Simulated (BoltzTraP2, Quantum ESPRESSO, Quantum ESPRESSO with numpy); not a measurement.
**Carriers in C (Diamond)**

Wanted: the gap, valleys, effective masses and constant-relaxation-time transport of C (Diamond).

Method: DFT PBE, scalar-relativistic, plane waves, PseudoDojo norm-conserving pseudopotentials, in Quantum ESPRESSO 7.5.

This is a report of a sequence of runs, with most program output left out.

## (1) The starting structure

It takes space group Fd-3m (No. 227, cubic). Conventional cell: a = 3.567 Å, b = 3.567 Å, c = 3.567 Å, α = 90.00°, β = 90.00°, γ = 90.00°. C has 4 C at 1.54 Å nearest.

## (2) A first look on a coarse mesh

A coarse mesh with broad smearing shows cheaply whether there is a gap and how far the cell is from rest. The later settings follow from it.

Contents of probe.in:

```
 &control
    calculation='scf',
    prefix='x',
    outdir='./tmp',
    pseudo_dir='./pseudo',
    tprnfor=.true.,
    tstress=.true.,
    verbosity='high',
 /
 &system
    ibrav=0,
    nat=2,
    ntyp=1,
    ecutwfc=82.0,
    occupations='smearing',
    smearing='gaussian',
    degauss=0.01,
 /
 &electrons
    conv_thr=1.0d-07,
    mixing_beta=0.7,
    electron_maxstep=100,
 /
ATOMIC_SPECIES
 C      12.0110  C.upf
CELL_PARAMETERS angstrom
     0.000000000    1.783370000    1.783370000
     1.783370000    0.000000000    1.783370000
     1.783370000    1.783370000    0.000000000
ATOMIC_POSITIONS crystal
 C      0.500000000   0.500000000   0.500000000
 C      0.750000000   0.750000000   0.750000000
K_POINTS automatic
 8 8 8 0 0 0
```

Command:

```
> OMP_NUM_THREADS=1 mpirun -n 8 pw.x -nk 8 -in probe.in > probe.out
```

Run time: 0.96 s. Hardware: 8 MPI ranks of Arm Neoverse V2, shared host; peak memory 0.08 GiB; 6.9 s of CPU time.

A gap read on the k-mesh alone can miss the band edges.

This step gave:

- free energy: -327.5664 eV
- energy per atom: -163.7832 eV
- volume per atom: 5.672 Å³
- pressure: 1.868 GPa
- gap on the ground-state mesh: 4.189 eV

The cell starts compressed (1.9 GPa), and the mesh shows a gap of 4.19 eV.

## (3) Ground state

The self-consistent density of the unstrained cell, on which its band runs build.

scf.in, as its differences from probe.in of step 2:

```diff
@@ -7,3 +7,2 @@
     tstress=.true.,
-    verbosity='high',
  /
@@ -14,8 +13,7 @@
     ecutwfc=82.0,
-    occupations='smearing',
-    smearing='gaussian',
-    degauss=0.01,
+    occupations='fixed',
+    nbnd=6,
  /
  &electrons
-    conv_thr=1.0d-07,
+    conv_thr=1.0d-12,
     mixing_beta=0.7,
@@ -33,2 +31,2 @@
 K_POINTS automatic
- 8 8 8 0 0 0
+ 12 12 12 0 0 0
```

Command:

```
> OMP_NUM_THREADS=1 mpirun -n 8 pw.x -nk 8 -in scf.in > scf.out
```

Run time: 1.5 s. Hardware: 8 MPI ranks; peak memory 0.08 GiB; 11 s of CPU time.

This step gave:

```
free energy                  : -327.5673 eV
energy per atom              : -163.7836 eV
pressure                     : 1.849 GPa
gap on the ground-state mesh : 4.207 eV
```

At this level the gap is 4.21 eV on the k-mesh of the self-consistent run, which can miss the band edges.

## (4) Band mesh and path

A mesh of 24×24×24 points at fixed density shows where the extrema lie and feeds the interpolation.

Contents of nscf.in:

```
 &control
  verbosity = 'high'
    calculation='nscf',
    prefix='x',
    outdir='./tmp',
    pseudo_dir='./pseudo',
 /
 &system
  nbnd = 12
    ibrav=0,
    nat=2,
    ntyp=1,
    ecutwfc=82.0,
    occupations='fixed',
 /
 &electrons
  diago_full_acc = .true.
  diago_thr_init = 1.0d-9
    conv_thr=1.0d-12,
    mixing_beta=0.7,
    electron_maxstep=100,
 /
ATOMIC_SPECIES
 C      12.0110  C.upf
CELL_PARAMETERS angstrom
     0.000000000    1.783370000    1.783370000
     1.783370000    0.000000000    1.783370000
     1.783370000    1.783370000    0.000000000
ATOMIC_POSITIONS crystal
 C      0.500000000   0.500000000   0.500000000
 C      0.750000000   0.750000000   0.750000000
K_POINTS automatic
 24 24 24 0 0 0
```

Command:

```
> OMP_NUM_THREADS=1 mpirun -n 8 pw.x -nk 8 -in nscf.in > nscf.out
```

Elapsed: 3.7 s, on 8 MPI ranks; peak memory 0.08 GiB.

Numbers from this step:

```
gap on the band mesh : 4.189 eV
```

## (5) Locating the extrema

An extremum need not lie on a mesh point. Small steps around each candidate give slope and curvature, and a Newton step moves towards the true extremum.

Contents of bands.in:

```
 &control
  verbosity = 'high'
    calculation='bands',
    prefix='x',
    outdir='./tmp',
    pseudo_dir='./pseudo',
 /
 &system
  nbnd = 12
    ibrav=0,
    nat=2,
    ntyp=1,
    ecutwfc=82.0,
    occupations='fixed',
 /
 &electrons
  diago_full_acc = .true.
  diago_thr_init = 1.0d-9
    conv_thr=1.0d-12,
    mixing_beta=0.7,
    electron_maxstep=100,
 /
ATOMIC_SPECIES
 C      12.0110  C.upf
CELL_PARAMETERS angstrom
     0.000000000    1.783370000    1.783370000
     1.783370000    0.000000000    1.783370000
     1.783370000    1.783370000    0.000000000
ATOMIC_POSITIONS crystal
 C      0.500000000   0.500000000   0.500000000
 C      0.750000000   0.750000000   0.750000000
K_POINTS crystal
 19
   0.000000000  0.375000000  0.375000000 1
   0.000000000  0.393042196  0.393042196 1
   0.018042196  0.375000000  0.393042196 1
   0.018042196  0.393042196  0.375000000 1
   0.012757759  0.387757759  0.400515518 1
  -0.012757759  0.387757759  0.375000000 1
   0.012757759  0.400515518  0.387757759 1
  -0.012757759  0.375000000  0.387757759 1
   0.025515518  0.387757759  0.387757759 1
   0.000000000  0.362242241  0.387757759 1
   0.000000000  0.356957804  0.356957804 1
  -0.018042196  0.375000000  0.356957804 1
  -0.018042196  0.356957804  0.375000000 1
  -0.012757759  0.362242241  0.349484482 1
   0.012757759  0.362242241  0.375000000 1
  -0.012757759  0.349484482  0.362242241 1
   0.012757759  0.375000000  0.362242241 1
  -0.025515518  0.362242241  0.362242241 1
   0.000000000  0.387757759  0.362242241 1
```

Command:

```
> OMP_NUM_THREADS=1 mpirun -n 8 pw.x -nk 8 -in bands.in > bands.out
```

Elapsed: 0.89 s, on 8 MPI ranks; peak memory 0.09 GiB.

## (6) Locating the extrema

Contents of bands.in:

```
 &control
  verbosity = 'high'
    calculation='bands',
    prefix='x',
    outdir='./tmp',
    pseudo_dir='./pseudo',
 /
 &system
  nbnd = 12
    ibrav=0,
    nat=2,
    ntyp=1,
    ecutwfc=82.0,
    occupations='fixed',
 /
 &electrons
  diago_full_acc = .true.
  diago_thr_init = 1.0d-9
    conv_thr=1.0d-12,
    mixing_beta=0.7,
    electron_maxstep=100,
 /
ATOMIC_SPECIES
 C      12.0110  C.upf
CELL_PARAMETERS angstrom
     0.000000000    1.783370000    1.783370000
     1.783370000    0.000000000    1.783370000
     1.783370000    1.783370000    0.000000000
ATOMIC_POSITIONS crystal
 C      0.500000000   0.500000000   0.500000000
 C      0.750000000   0.750000000   0.750000000
K_POINTS crystal
 19
   0.000000000  0.362228673  0.362228673 1
   0.000000000  0.368242738  0.368242738 1
   0.006014065  0.362228673  0.368242738 1
   0.006014065  0.368242738  0.362228673 1
   0.004252586  0.366481259  0.370733846 1
  -0.004252586  0.366481259  0.362228673 1
   0.004252586  0.370733846  0.366481259 1
  -0.004252586  0.362228673  0.366481259 1
   0.008505173  0.366481259  0.366481259 1
   0.000000000  0.357976087  0.366481259 1
   0.000000000  0.356214608  0.356214608 1
  -0.006014065  0.362228673  0.356214608 1
  -0.006014065  0.356214608  0.362228673 1
  -0.004252586  0.357976087  0.353723500 1
   0.004252586  0.357976087  0.362228673 1
  -0.004252586  0.353723500  0.357976087 1
   0.004252586  0.362228673  0.357976087 1
  -0.008505173  0.357976087  0.357976087 1
   0.000000000  0.366481259  0.357976087 1
```

Wall time 0.88 s (8 MPI ranks); peak memory 0.09 GiB; 6.2 s of CPU time.

## (7) Effective masses

The curvature is taken from levels at small steps around each extremum, in 13 directions and at two step lengths.

Contents of bands.in:

```
 &control
  verbosity = 'high'
    calculation='bands',
    prefix='x',
    outdir='./tmp',
    pseudo_dir='./pseudo',
 /
 &system
  nbnd = 12
    ibrav=0,
    nat=2,
    ntyp=1,
    ecutwfc=82.0,
    occupations='fixed',
 /
 &electrons
  diago_full_acc = .true.
  diago_thr_init = 1.0d-9
    conv_thr=1.0d-12,
    mixing_beta=0.7,
    electron_maxstep=100,
 /
ATOMIC_SPECIES
 C      12.0110  C.upf
CELL_PARAMETERS angstrom
     0.000000000    1.783370000    1.783370000
     1.783370000    0.000000000    1.783370000
     1.783370000    1.783370000    0.000000000
ATOMIC_POSITIONS crystal
 C      0.500000000   0.500000000   0.500000000
 C      0.750000000   0.750000000   0.750000000
K_POINTS crystal
 106
   0.000000000  0.361703862  0.361703862 1
   0.000000000  0.373057148  0.373057148 1
   0.011353286  0.361703862  0.373057148 1
   0.011353286  0.373057148  0.361703862 1
   0.008027986  0.369731848  0.377759833 1
  -0.008027986  0.369731848  0.361703862 1
   0.008027986  0.377759833  0.369731848 1
  -0.008027986  0.361703862  0.369731848 1
      [... 98 more points cut here ...]
```

Elapsed: 1.8 s, on 8 MPI ranks; peak memory 0.09 GiB.

Numbers from this step:

| Item | Value |
| --- | --- |
| gap | 4.184 eV |
| least direct gap at the extrema | 5.624 eV |

Principal masses from central differences at 0.008 and 0.03 1/Å; none where several bands meet, where no mass tensor could be fitted or where the gap at the point is too small for a parabola; 0.04 and 0.08 1/Å away from Γ, where the plane-wave count jumps with k. Band extrema:

| band | point | k1 | k2 | k3 | valleys in the zone | degeneracy | E - E_VBM (eV) | direct gap there (eV) | m1 (m_e) | m2 (m_e) | m3 (m_e) | DOS mass of one valley (m_e) | conductivity mass (m_e) | non-parabolicity (1/eV) |
| --- | --- | --- | --- | --- | --- | --- | --- | --- | --- | --- | --- | --- | --- | --- |
| conduction | Γ-X 0.72 | 0 | 0.3617 | 0.3617 | 6 | 1 | 4.184 | 9.815 | 0.291 | 0.291 | 1.64 | 0.517 | 0.4 | - |
| valence | Γ | 0 | 0 | 0 | 1 | 3 | 0 | 5.624 | - | - | - | - | - | - |

Cartesian directions of the cell. Directional masses, by row:

| band | point | branch from the edge | offset from the edge (eV) | m along 100 (m_e) | m along 010 (m_e) | m along 001 (m_e) | m along 110 (m_e) | m along 101 (m_e) | m along 011 (m_e) | m along 111 (m_e) |
| --- | --- | --- | --- | --- | --- | --- | --- | --- | --- | --- |
| conduction | Γ-X 0.72 | 1 | 0 | 1.65 | 0.29 | 0.29 | 0.493 | 0.493 | 0.291 | 0.401 |
| valence | Γ | 1 | 0 | 0.514 | 0.514 | 0.514 | 2.08 | 2.08 | 2.08 | 0.69 |
| valence | Γ | 2 | 0 | 0.295 | 0.295 | 0.295 | 0.295 | 0.295 | 0.295 | 0.69 |
| valence | Γ | 3 | 0 | 0.295 | 0.295 | 0.295 | 0.206 | 0.206 | 0.206 | 0.172 |

The band alignment (eV, zero at the valence-band maximum):

|  | energy (eV) |
| --- | --- |
| conduction Γ-X 0.72 | 4.18 |
| valence Γ | 0.00 |
| valence Γ | 0.00 |
| valence Γ | 0.00 |

The refined gap is 4.184 eV, 22 meV under the value on the ground-state mesh, which misses an extremum. The valence top is threefold here, which spin–orbit coupling would split.

## (8) Transport from the interpolated bands

Boltzmann transport with one relaxation time: doping only moves the chemical potential, and τ drops out of the Seebeck and Hall coefficients.

This step: DFT PBE, scalar-relativistic, plane waves, PseudoDojo norm-conserving pseudopotentials (Quantum ESPRESSO with numpy post-processing).

This step gave:

```
hole density-of-states mass at 300 K     : 1.03 m_e, all valleys
electron density-of-states mass at 300 K : 1.64 m_e, all valleys; rough where light
gap used                                 : 4.184 eV
```

Rigid bands, constant relaxation time; rows that the mesh does not resolve are left out; x, y and z agree. Transport, by row, the first 40 of 47 rows:

| T (K) | doping (cm^-3, + holes) | mu - E_VBM (eV) | S x (uV/K) | sigma/tau x (1/(Ω m s)) | kappa_e/tau x (W/(m K s)) | S² sigma/tau x (W/(m K² s)) | R_H, B along z (cm³/C) | Lorenz number (1e-8 V²/K²) | conductivity mass (m_e) | minority/majority carriers | mean S with tau ~ 1/DOS (uV/K) |
| --- | --- | --- | --- | --- | --- | --- | --- | --- | --- | --- | --- |
| 300 | -1.00e21 | 4.389 | -52.9 | 6.47e19 | 4.53e14 | 1.81e11 | -0.00535 | 2.33 | 0.435 | 4.90e-76 | -34.4 |
| 300 | -3.00e20 | 4.274 | -106 | 2.00e19 | 1.29e14 | 2.25e11 | -0.0179 | 2.15 | 0.423 | 1.40e-73 | -74.4 |
| 300 | -3.00e19 | 4.174 | -270.8 | 2.07e18 | 1.19e13 | 1.52e11 | -0.179 | 1.91 | 0.408 | 6.50e-71 | -225.9 |
| 300 | -1.00e19 | 4.143 | -362.4 | 6.93e17 | 3.91e12 | 9.10e10 | -0.537 | 1.88 | 0.407 | 6.70e-70 | -316.1 |
| 300 | -3.00e18 | 4.111 | -465 | 2.08e17 | 1.17e12 | 4.50e10 | -1.79 | 1.87 | 0.406 | 7.70e-69 | -418.2 |
| 300 | -1.00e18 | 4.082 | -559.4 | 6.94e16 | 3.89e11 | 2.17e10 | -5.38 | 1.87 | 0.406 | 7.10e-68 | -512.4 |
| 300 | -1.00e17 | 4.022 | -757.7 | 6.94e15 | 3.89e10 | 3.99e9 | -53.8 | 1.87 | 0.406 | 7.10e-66 | -710.6 |
| 300 | 1.00e17 | 0.144 | 713.1 | 6.36e15 | 4.33e10 | 3.23e9 | 68.5 | 2.27 | 0.443 | 7.10e-66 | 629.5 |
| 300 | 1.00e18 | 0.0842 | 515.1 | 6.36e16 | 4.33e11 | 1.69e10 | 6.85 | 2.27 | 0.443 | 7.00e-68 | 431.4 |
| 300 | 3.00e18 | 0.0551 | 421.5 | 1.91e17 | 1.30e12 | 3.39e10 | 2.28 | 2.27 | 0.443 | 7.60e-69 | 337.4 |
| 300 | 1.00e19 | 0.0217 | 321.4 | 6.36e17 | 4.35e12 | 6.57e10 | 0.682 | 2.28 | 0.443 | 6.30e-70 | 236.4 |
| 300 | 3.00e19 | -0.0125 | 237 | 1.89e18 | 1.30e13 | 1.06e11 | 0.226 | 2.29 | 0.446 | 5.60e-71 | 151.1 |
| 300 | 1.00e20 | -0.0592 | 160.8 | 6.12e18 | 4.05e13 | 1.58e11 | 0.0671 | 2.21 | 0.461 | 2.70e-72 | 89.6 |
| 300 | 3.00e20 | -0.1202 | 97.8 | 1.79e19 | 1.12e14 | 1.71e11 | 0.0212 | 2.08 | 0.472 | 8.60e-74 | 75.8 |
| 300 | 1.00e21 | -0.2599 | 40.6 | 5.83e19 | 4.12e14 | 9.60e10 | 0.00549 | 2.35 | 0.483 | 1.20e-76 | 27.1 |
| 600 | -1.00e21 | 4.379 | -99.6 | 6.44e19 | 8.31e14 | 6.38e11 | -0.00532 | 2.15 | 0.438 | 1.60e-38 | -68.3 |
| 600 | -3.00e20 | 4.249 | -176.9 | 1.97e19 | 2.36e14 | 6.18e11 | -0.0178 | 1.99 | 0.428 | 6.30e-37 | -136.1 |
| 600 | -1.00e20 | 4.172 | -261.8 | 6.65e18 | 7.66e13 | 4.56e11 | -0.0536 | 1.92 | 0.424 | 8.50e-36 | -216.2 |
| 600 | -3.00e19 | 4.102 | -361.8 | 2.00e18 | 2.27e13 | 2.62e11 | -0.179 | 1.89 | 0.422 | 1.10e-34 | -314.2 |
| 600 | -1.00e19 | 4.043 | -455.3 | 6.69e17 | 7.54e12 | 1.39e11 | -0.536 | 1.88 | 0.421 | 1.00e-33 | -407.1 |
| 600 | -3.00e18 | 3.98 | -558.7 | 2.01e17 | 2.26e12 | 6.27e10 | -1.79 | 1.87 | 0.421 | 1.20e-32 | -510.3 |
| 600 | -1.00e18 | 3.923 | -653.2 | 6.70e16 | 7.53e11 | 2.86e10 | -5.36 | 1.87 | 0.421 | 1.00e-31 | -604.8 |
| 600 | -1.00e17 | 3.804 | -851.6 | 6.70e15 | 7.53e10 | 4.86e9 | -53.6 | 1.87 | 0.421 | 1.00e-29 | -803.1 |
| 600 | 1.00e17 | 0.3534 | 826 | 6.08e15 | 6.92e10 | 4.15e9 | 64.3 | 1.9 | 0.464 | 1.00e-29 | 752.1 |
| 600 | 1.00e18 | 0.2342 | 627.6 | 6.08e16 | 6.92e11 | 2.39e10 | 6.43 | 1.9 | 0.464 | 1.00e-31 | 553.9 |
| 600 | 3.00e18 | 0.1771 | 533.2 | 1.82e17 | 2.08e12 | 5.18e10 | 2.14 | 1.9 | 0.464 | 1.20e-32 | 459.8 |
| 600 | 1.00e19 | 0.1138 | 430.3 | 6.07e17 | 6.90e12 | 1.12e11 | 0.641 | 1.9 | 0.464 | 1.00e-33 | 358.1 |
| 600 | 3.00e19 | 0.054 | 337.8 | 1.82e18 | 2.06e13 | 2.07e11 | 0.213 | 1.89 | 0.466 | 1.10e-34 | 269 |
| 600 | 1.00e20 | -0.0183 | 240.4 | 6.00e18 | 6.76e13 | 3.47e11 | 0.0629 | 1.88 | 0.469 | 7.90e-36 | 183.1 |
| 600 | 3.00e20 | -0.1014 | 157 | 1.78e19 | 2.03e14 | 4.38e11 | 0.0201 | 1.9 | 0.475 | 5.30e-37 | 121.7 |
| 600 | 1.00e21 | -0.253 | 78.1 | 5.77e19 | 7.46e14 | 3.52e11 | 0.00551 | 2.15 | 0.488 | 8.40e-39 | 54.8 |
| 900 | -1.00e21 | 4.36 | -136.8 | 6.37e19 | 1.16e15 | 1.19e12 | -0.00529 | 2.03 | 0.442 | 7.30e-26 | -98.2 |
| 900 | -3.00e20 | 4.21 | -224.6 | 1.94e19 | 3.36e14 | 9.81e11 | -0.0178 | 1.92 | 0.435 | 1.70e-24 | -179.6 |
| 900 | -1.00e20 | 4.108 | -313.9 | 6.53e18 | 1.10e14 | 6.43e11 | -0.0533 | 1.88 | 0.432 | 1.90e-23 | -266.2 |
| 900 | -3.00e19 | 4.009 | -415.6 | 1.96e18 | 3.29e13 | 3.39e11 | -0.178 | 1.86 | 0.43 | 2.30e-22 | -366.8 |
| 900 | -1.00e19 | 3.922 | -509.7 | 6.55e17 | 1.09e13 | 1.70e11 | -0.534 | 1.86 | 0.43 | 2.10e-21 | -460.6 |
| 900 | -3.00e18 | 3.828 | -613.3 | 1.97e17 | 3.28e12 | 7.39e10 | -1.78 | 1.85 | 0.43 | 2.30e-20 | -564 |
| 900 | -1.00e18 | 3.743 | -707.9 | 6.56e16 | 1.09e12 | 3.28e10 | -5.34 | 1.85 | 0.43 | 2.10e-19 | -658.6 |
| 900 | -1.00e17 | 3.564 | -906.3 | 6.56e15 | 1.09e11 | 5.38e9 | -53.4 | 1.85 | 0.43 | 2.10e-17 | -856.9 |
| 900 | 1.00e17 | 0.5856 | 878.9 | 5.93e15 | 9.44e10 | 4.58e9 | 61 | 1.77 | 0.475 | 2.10e-17 | 821.1 |

Mean of the diagonal. The Seebeck coefficient by p-type doping:

| p-type doping (cm^-3) | 300 K (μV/K) | 600 K (μV/K) | 900 K (μV/K) |
| --- | --- | --- | --- |
| 1.0e17 | 713 | 826 | 879 |
| 1.0e18 | 515 | 628 | 680 |
| 3.0e18 | 422 | 533 | 586 |
| 1.0e19 | 321 | 430 | 482 |
| 3.0e19 | 237 | 338 | 389 |
| 1.0e20 | 161 | 240 | 287 |
| 3.0e20 | 97.8 | 157 | 198 |
| 1.0e21 | 40.6 | 78.1 | 111 |

Density of states against energy, zero at the valence-band maximum; read off at these points:

| energy (eV) | density of states (states/eV/cell) |
| --- | --- |
| -1.500 | 0.206 |
| -1.460 | 0.246 |
| -1.250 | 0.183 |
| -1.000 | 0.160 |
| -0.750 | 0.137 |
| -0.500 | 0.105 |
| -0.250 | 0.0628 |
| 0.000 | 0.004 |
| 0.250 | 0 |
| 0.500 | 0 |
| 0.750 | 0 |
| 1.000 | 0 |
| 1.250 | 0 |
| 1.500 | 0 |
| 1.750 | 0 |
| 2.000 | 0 |
| 2.250 | 0 |
| 2.500 | 0 |
| 2.750 | 0 |
| 3.000 | 0 |
| 3.250 | 0 |
| 3.500 | 0 |
| 3.750 | 0 |
| 4.000 | 0 |
| 4.250 | 0.0433 |
| 4.500 | 0.1 |
| 4.750 | 0.161 |
| 5.000 | 0.245 |
| 5.250 | 0.307 |
| 5.500 | 0.361 |

Settings: bands on 24×24×24 points, 2526 star functions (5 a point), sums on 120×120×120; no shift of the gap.

The thermal density-of-states mass of electrons, 1.6 mₑ, agrees with 1.7 mₑ from the curvature and the valley count.

## (9) Results

```json
{
  "gap": "4.184 eV, indirect",
  "valence-band maximum": "Γ",
  "conduction-band minimum": "Γ–X at 0.72",
  "electron masses (mₑ)": "0.291, 0.291, 1.64",
  "electron valleys": "6",
  "hole masses along [100], from the top branch down (mₑ)": "0.514, 0.295, 0.295",
  "hole masses along [111], from the top branch down (mₑ)": "0.69, 0.69, 0.172",
  "Seebeck coefficient at 300 K, n-type 1e19 cm⁻³ (x, y, z)": "-362, -362, -362 µV/K",
  "Seebeck coefficient at 300 K, p-type 1e19 cm⁻³ (x, y, z)": "321, 321, 321 µV/K"
}
```

In words: C (Diamond) has an indirect gap of 4.18 eV at this level, from Γ to Γ–X at 0.72, with conductivity masses of 0.4 mₑ (from the curvature) for electrons and 0.44 mₑ (thermal average) for holes. The conduction valley is strongly anisotropic: its heaviest mass is 5.6 times its lightest. The valence top is 3-fold degenerate, so holes have several branches whose masses depend on direction. Between 1e17 and 1e18 cm⁻³ the Seebeck coefficient of holes falls by 198 µV/K, the (k/e) ln 10 = 198 µV/K a decade of a non-degenerate gas. At 300 K and 1e18 cm⁻³ the holes give a Lorenz number of 2.27e-8 V²/K², against 1.86e-8 for one parabolic band: non-parabolic or further bands raise it, and so does an edge that the interpolation resolves poorly, so the value is rough. Semilocal functionals usually give gaps that are too small, and light masses that are too light along with them. Without spin–orbit coupling the valence top is threefold; the coupling would split off one band and change the heavy-hole masses.

[Launcher and loader lines and one remark on files are left out of these logs.]

[Logs are printed without paths, hosts, clocks, repeated set-up lines and the standing remarks that a program may print on its own settings, such as how far it seeks lower states.]

[Hosts, paths, dates, database ids (printed as entryN), source tags and the programs' standing remarks are cut or masked in the printed files.]
